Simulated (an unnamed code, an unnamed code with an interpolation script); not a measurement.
Rows from a G0W0 calculation on PbI2 (P6_3mc) (unnamed code; G0W0 on LDA, plane waves, PAW; PAW set soft_1; 6×6×2 mesh, 1047 empty bands, screening to 150 eV, PAW set soft_1 files), in eV. Spin-orbit coupling is left out.

```
row  k  band  start       Σx  Σc at the solution      Vxc
  A  Γ    c3  8.050   -8.433              -3.662  -12.599
  B  Γ    c2  7.245   -7.676              -3.510  -11.622
  C  Γ    v2  4.221  -17.465               1.723  -15.034
  D  Γ    v1  4.959  -17.285               0.980  -15.703
  E  Γ    c1  6.994   -7.531              -3.541  -11.544
  F  Γ    v4  4.217  -17.220               1.685  -14.886
```

**Question.** Work out each quasiparticle level and how far it moved.

The quasiparticle equation reads E = start + Σx + Σc(E) − Vxc.

```
row  E (eV)  shift (eV)
  A   8.553      +0.503
  B   7.682      +0.437
  C   3.513      −0.708
  D   4.356      −0.603
  E   7.466      +0.472
  F   3.569      −0.648
```

The gap over the computed points goes from 2.04 eV to 3.11 eV.

Limits: not at the basis limit; no spin-orbit coupling.

The run (unnamed code, G0W0, LDA, PbI2, 6 atoms, k-mesh 6×6×2, cutoff 420 eV, 1047 empty bands, screening cutoff 150 eV, contour deformation) took 24 min on 1 × NVIDIA H100 80GB HBM3 (shared by up to 6 runs) with 3 threads of AMD EPYC 7R13 (Zen 3), shared host.

[Paths, hosts, dates, memory and timing lines, banners, echoed tables and standing remarks are left out of the program output.]

[Logs are printed without paths, hosts, clocks, repeated set-up lines and the standing remarks that a program may print on its own settings, such as how far it seeks lower states.]

[Runs of the session that timed out or met a known fault of the program may be left out.]

[Hosts, paths, dates, database ids (printed as entryN), source tags and the programs' standing remarks are cut or masked in the printed files.]
